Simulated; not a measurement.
**Optical spectrum of Li, level by level**

Settings are changed, step by step, from a base run on Li.

Program: an electronic-structure code. Level of theory: DFT, PBE, plane-wave PAW, default files, scalar-relativistic, independent-particle optical response without local fields. Results are calculated unless marked as measured.

### 1. The starting structure

Symmetry: Im-3m, No. 229, cubic system. The conventional cell has a = 3.509 Å, b = 3.509 Å, c = 3.509 Å, α = 90.00°, β = 90.00°, γ = 90.00°. Nearest to Li lie 8 Li at 3.04 Å.

### 2. Spectrum

The spectrum is a sum over vertical transitions between filled and empty bands at the fixed density, so many empty bands are needed.

File input.yaml:

```yaml
crystal:
  lattice:
    - [-1.75465, 1.75465, 1.75465]
    - [1.75465, -1.75465, 1.75465]
    - [1.75465, 1.75465, -1.75465]
  atoms:
    - { symbol: Li, position: [0.0, 0.0, 0.0] }
kpoints:
  mp_grid: { grid: [12, 12, 12] }
scf:
  occupations: { method: fermi_dirac, width: 0.05 }
hamiltonian:
  xc: pbe
  pseudopotentials: { kind: paw }
output:
  optics:
    e_range: [0, 20]
    de: 0.05
    sigma: 0.15
    drude_damping: 0.05
    nscf_kmesh: { grid: [14, 14, 14] }
    bands: { spectra_wanted_up_to: 20 }
```

Command:

```console
$ dft run input.yaml --threads 4 --pin off --max-ram 8192MiB --backend cpu --events-out ev --progress --plain --runs-dir out
```

Numbers of over 12 decimals in the logs are rounded to 6 here.

The program printed:

```text
[...]
Crystal: 1 atoms, lattice volume = 21.609 Å³
Basis set: ecut = 420 eV, 429 PW (Γ)
Bands: 6, of which v1, the nominal top of the filled ones, is band 2 counted from 1 (1 counted from 0)
[...]
Space group: Im-3m (ITA 229), of the structure as read, at distance tolerance 2.8e-5 Å
k-points: 72 of 1728
[...]
SCF 1 converged in 6 iterations: F = -204.681648 eV  dr2 = 4.17e-16
[...]
SCF converged after 6 iterations
Free energy (F): -204.681648 eV
[...]
Fermi energy:    0.815618 eV
[...]
(head of the table of spectra)
# intraband_term = drude
# n_periodic_directions = 3
# eps1_interband_at_0(xx yy zz xy xz yz) = 1.431816 1.431816 1.431816 -0.000000 0.000000 -0.000000
# eps1_interband_at_0_completed(xx yy zz) = 1.437201 1.437201 1.437201
# k_sum = mesh_cells
# eps2_relative_error = 0.0052
# drude_weight_relative_error = 0.0016
# eps1_interband_at_0_relative_error = 0.0041
# f_sum_interband_n_eff(xx yy zz) = 1.215853 1.215853 1.215853
# f_sum_interband_n_eff_momentum_only(xx yy zz) = 0.479946 0.479946 0.479946
# fermi_ev = 0.834134
# fermi_mp_grid = 14 14 14
# fermi_mp_shift = 0 0 0
# occupation_method = fermi_dirac
# smearing_width_ev = 5e-2
# drude_damping_ev = 5e-2
# drude_plasma_energy_squared_ev2(xx yy zz xy xz yz) = 43.198068 43.198068 43.198068 -0.000000 0.000000 -0.000000
# drude_plasma_energy_ev(xx yy zz) = 6.572524 6.572524 6.572524
# f_sum_intraband_n_eff(xx yy zz) = 0.676988 0.676988 0.676988
# f_sum_n_eff(xx yy zz) = 1.892841 1.892841 1.892841 of n_electrons = 3.000000
```

Wall time 2 s (4 threads of Intel Xeon Platinum 8488C (Sapphire Rapids), shared host); peak memory 0.72 GiB.

Numbers from this step:

| Quantity | Value |
| --- | --- |
| main peak of the optical conductivity above 1 eV, first axis | 4.555 eV |
| centre of weight of the strongest loss peak in the window | 7.172 eV |
| Drude plasma energy, first axis | 6.573 eV |
| bands summed | 14 |
| spectra valid up to | 29.49 eV |
| program's estimate of the k-sum error in Im epsilon | 0.52 % |
| electrons in the f-sum | 1.893 |

The Im ε, any direction by photon energy; read off at these points:

```tsv
photon energy (eV)	Im ε, any direction
0.5	17.1
1.0	2.15
1.5	0.639
2.0	0.270
2.5	0.139
3.0	0.138
3.5	0.557
4.0	0.941
4.5	0.930
5.0	0.787
5.5	0.596
6.0	0.441
6.5	0.341
7.0	0.329
7.5	0.328
8.0	0.288
8.5	0.247
9.0	0.228
9.5	0.209
10.0	0.190
10.5	0.167
11.0	0.150
11.5	0.147
12.0	0.140
12.5	0.128
13.0	0.112
13.5	0.0958
14.0	0.0810
14.5	0.0679
15.0	0.0564
15.5	0.0460
16.0	0.0375
16.5	0.0309
17.0	0.0260
17.5	0.0179
18.0	0.0196
18.5	0.0220
19.0	0.0242
19.5	0.0175
20.0	0.00724
```

### 3. Functional LDA

Another local or semilocal functional on the same cell shows how much of the result is the choice of functional.

This step: DFT, LDA, plane-wave PAW, default files, scalar-relativistic, independent-particle optical response without local fields.

Changes to input.yaml since step 2:

```diff
@@ -12,3 +12,3 @@
 hamiltonian:
-  xc: pbe
+  xc: lda
   pseudopotentials: { kind: paw }
```

The program printed:

```text
[...]
Crystal: 1 atoms, lattice volume = 21.609 Å³
Basis set: ecut = 420 eV, 429 PW (Γ)
Bands: 6, of which v1, the nominal top of the filled ones, is band 2 counted from 1 (1 counted from 0)
[...]
k-points: 72 of 1728
[...]
SCF 1 converged in 6 iterations: F = -201.624713 eV  dr2 = 1.57e-15
[...]
SCF converged after 6 iterations
Free energy (F): -201.624713 eV
[...]
Fermi energy:    0.710837 eV
[...]
(head of the table of spectra)
# intraband_term = drude
# n_periodic_directions = 3
[...]
# eps1_interband_at_0_completed(xx yy zz) = 1.457982 1.457982 1.457982
# k_sum = mesh_cells
# eps2_relative_error = 0.0050
# drude_weight_relative_error = 0.0018
# eps1_interband_at_0_relative_error = 0.0039
# f_sum_interband_n_eff(xx yy zz) = 1.247612 1.247612 1.247612
# f_sum_interband_n_eff_momentum_only(xx yy zz) = 0.495741 0.495741 0.495741
# fermi_ev = 0.727432
# fermi_mp_grid = 14 14 14
# fermi_mp_shift = 0 0 0
# occupation_method = fermi_dirac
# smearing_width_ev = 5e-2
# drude_damping_ev = 5e-2
[...]
# drude_plasma_energy_ev(xx yy zz) = 6.512012 6.512012 6.512012
# f_sum_intraband_n_eff(xx yy zz) = 0.664580 0.664580 0.664580
# f_sum_n_eff(xx yy zz) = 1.912192 1.912192 1.912192 of n_electrons = 3.000000
```

Wall time 2 s (4 threads); peak memory 0.72 GiB.

Numbers from this step:

- main peak of the optical conductivity above 1 eV, first axis: 4.547 eV
- centre of weight of the strongest loss peak in the window: 7.161 eV
- Drude plasma energy, first axis: 6.512 eV
- spectra valid up to: 29.50 eV
- program's estimate of the k-sum error in Im epsilon: 0.5 %
- electrons in the f-sum: 1.912

The runs together. Table of Im ε by photon energy; read off at these points:

```tsv
photon energy (eV)	base run	functional LDA
0.5	17.1	16.8
1.0	2.15	2.12
1.5	0.639	0.628
2.0	0.270	0.265
2.5	0.139	0.136
3.0	0.138	0.141
3.5	0.557	0.576
4.0	0.941	0.985
4.5	0.930	0.976
5.0	0.787	0.821
5.5	0.596	0.619
6.0	0.441	0.459
6.5	0.341	0.357
7.0	0.329	0.353
7.5	0.328	0.347
8.0	0.288	0.302
8.5	0.247	0.262
9.0	0.228	0.243
9.5	0.209	0.223
10.0	0.190	0.200
10.5	0.167	0.176
11.0	0.150	0.159
11.5	0.147	0.157
12.0	0.140	0.149
12.5	0.128	0.135
13.0	0.112	0.116
13.5	0.0958	0.0989
14.0	0.0810	0.0830
14.5	0.0679	0.0690
15.0	0.0564	0.0566
15.5	0.0460	0.0455
16.0	0.0375	0.0364
16.5	0.0309	0.0287
17.0	0.0260	0.0197
17.5	0.0179	0.0168
18.0	0.0196	0.0200
18.5	0.0220	0.0225
19.0	0.0242	0.0249
19.5	0.0175	0.0112
20.0	0.00724	0.00721
```

The conductivity's main peak above 1 eV hardly moves (4.555 to 4.547 eV), the Drude plasma energy along the first axis goes from 6.57 to 6.51 eV and the centre of weight of the strongest loss peak hardly moves (7.172 to 7.161 eV), at about the same cost.

### 4. Functional r2SCAN

r2SCAN is a meta-GGA; through the kinetic-energy density it tends to open gaps somewhat over a GGA.

This step: DFT, r2SCAN, plane-wave PAW, default files, scalar-relativistic, independent-particle optical response without local fields.

Changes to input.yaml since step 3:

```diff
@@ -12,3 +12,3 @@
 hamiltonian:
-  xc: lda
+  xc: r2scan
   pseudopotentials: { kind: paw }
```

The program printed:

```text
[...]
Crystal: 1 atoms, lattice volume = 21.609 Å³
Basis set: ecut = 500 eV, 555 PW (Γ), exchange–correlation on 96×96×96 points (64 copies of the dense FFT grid, shifted against one another)
Bands: 6, of which v1, the nominal top of the filled ones, is band 2 counted from 1 (1 counted from 0)
[...]
k-points: 72 of 1728
[...]
SCF 1 converged in 6 iterations: F = -205.131122 eV  dr2 = 4.86e-12
[...]
SCF converged after 6 iterations
Free energy (F): -205.131122 eV
[...]
Fermi energy:    0.863758 eV
[...]
(head of the table of spectra)
# intraband_term = drude
# n_periodic_directions = 3
[...]
# eps1_interband_at_0_completed(xx yy zz) = 1.383300 1.383300 1.383300
# k_sum = mesh_cells
# eps2_relative_error = 0.0059
# drude_weight_relative_error = 0.0020
# eps1_interband_at_0_relative_error = 0.0043
# f_sum_interband_n_eff(xx yy zz) = 1.249831 1.249831 1.249831
# f_sum_interband_n_eff_momentum_only(xx yy zz) = 0.443978 0.443978 0.443978
# fermi_ev = 0.885457
# fermi_mp_grid = 14 14 14
# fermi_mp_shift = 0 0 0
# occupation_method = fermi_dirac
# smearing_width_ev = 5e-2
# drude_damping_ev = 5e-2
[...]
# drude_plasma_energy_ev(xx yy zz) = 6.894110 6.894110 6.894110
# f_sum_intraband_n_eff(xx yy zz) = 0.744858 0.744858 0.744858
# f_sum_n_eff(xx yy zz) = 1.994689 1.994689 1.994689 of n_electrons = 3.000000
```

Elapsed: 2.7 s, on 4 threads; peak memory 0.73 GiB.

This step gave:

| Quantity | Value |
| --- | --- |
| main peak of the optical conductivity above 1 eV, first axis | 4.937 eV |
| centre of weight of the strongest loss peak in the window | 7.395 eV |
| Drude plasma energy, first axis | 6.894 eV |
| spectra valid up to | 31.92 eV |
| program's estimate of the k-sum error in Im epsilon | 0.59 % |
| electrons in the f-sum | 1.995 |

The runs together. The Im ε by photon energy; read off at these points:

```tsv
photon energy (eV)	base run	functional r2SCAN
0.5	17.1	18.8
1.0	2.15	2.37
1.5	0.639	0.703
2.0	0.270	0.297
2.5	0.139	0.152
3.0	0.138	0.0982
3.5	0.557	0.208
4.0	0.941	0.683
4.5	0.930	0.849
5.0	0.787	0.799
5.5	0.596	0.668
6.0	0.441	0.511
6.5	0.341	0.386
7.0	0.329	0.302
7.5	0.328	0.273
8.0	0.288	0.286
8.5	0.247	0.262
9.0	0.228	0.227
9.5	0.209	0.199
10.0	0.190	0.186
10.5	0.167	0.172
11.0	0.150	0.158
11.5	0.147	0.142
12.0	0.140	0.128
12.5	0.128	0.124
13.0	0.112	0.119
13.5	0.0958	0.112
14.0	0.0810	0.101
14.5	0.0679	0.0886
15.0	0.0564	0.0769
15.5	0.0460	0.0663
16.0	0.0375	0.0568
16.5	0.0309	0.0479
17.0	0.0260	0.0402
17.5	0.0179	0.0342
18.0	0.0196	0.0300
18.5	0.0220	0.0282
19.0	0.0242	0.0263
19.5	0.0175	0.0200
20.0	0.00724	0.0217
```

The conductivity's main peak above 1 eV goes from 4.56 to 4.94 eV, the Drude plasma energy along the first axis goes from 6.57 to 6.89 eV and the centre of weight of the strongest loss peak goes from 7.17 to 7.40 eV, at 1.4 times the base run's time.

### 5. Runs side by side

Times are for 4 threads of Intel Xeon Platinum 8488C (Sapphire Rapids), shared host. Results by setting:

```tsv
no.	run	Drude plasma energy, first axis (eV)	main peak of the optical conductivity above 1 eV, first axis (eV)	centre of weight of the strongest loss peak in the window (eV)	time	memory (GiB)
1	spectrum	6.573	4.555	7.172	2 s	0.72
2	functional LDA	6.512	4.547	7.161	2 s	0.72
3	functional r2SCAN	6.894	4.937	7.395	2.7 s	0.73
```

### 6. Outcome

```
main peak of the optical conductivity above 1 eV, first axis          : 4.56 eV
Drude plasma energy, first axis                                       : 6.57 eV
centre of weight of the strongest loss peak in the window, first axis : 7.17 eV
```

What this shows: The Drude plasma energy along the first axis moves most in “functional r2SCAN” (+5 %). It changes by under 1 % in “functional LDA”. Along x the bare Drude plasma energy is 6.6 eV; Re ε first rises through zero at 6.79 eV. Across the runs of step 5 the Drude plasma energy, first axis runs from 6.51 eV (functional LDA) to 6.89 eV (functional r2SCAN). In the base run ε includes the program's bounded estimate of what the bands above those summed add. The carriers' damping of 0.05 eV is typed, not computed; at 0.8 eV the carriers give 100 % of Im ε along the first axis; the rest comes from the sum over bands, which at low energy also holds close bands and the noise of the mesh. The Fermi-Dirac width of 0.05 eV acts as an electron temperature of 580 K in the carriers' term.

[Logs are printed without paths, hosts, clocks, repeated set-up lines and the standing remarks that a program may print on its own settings, such as how far it seeks lower states.]

[Hosts, paths, dates, database ids (printed as entryN), source tags and the programs' standing remarks are cut or masked in the printed files.]
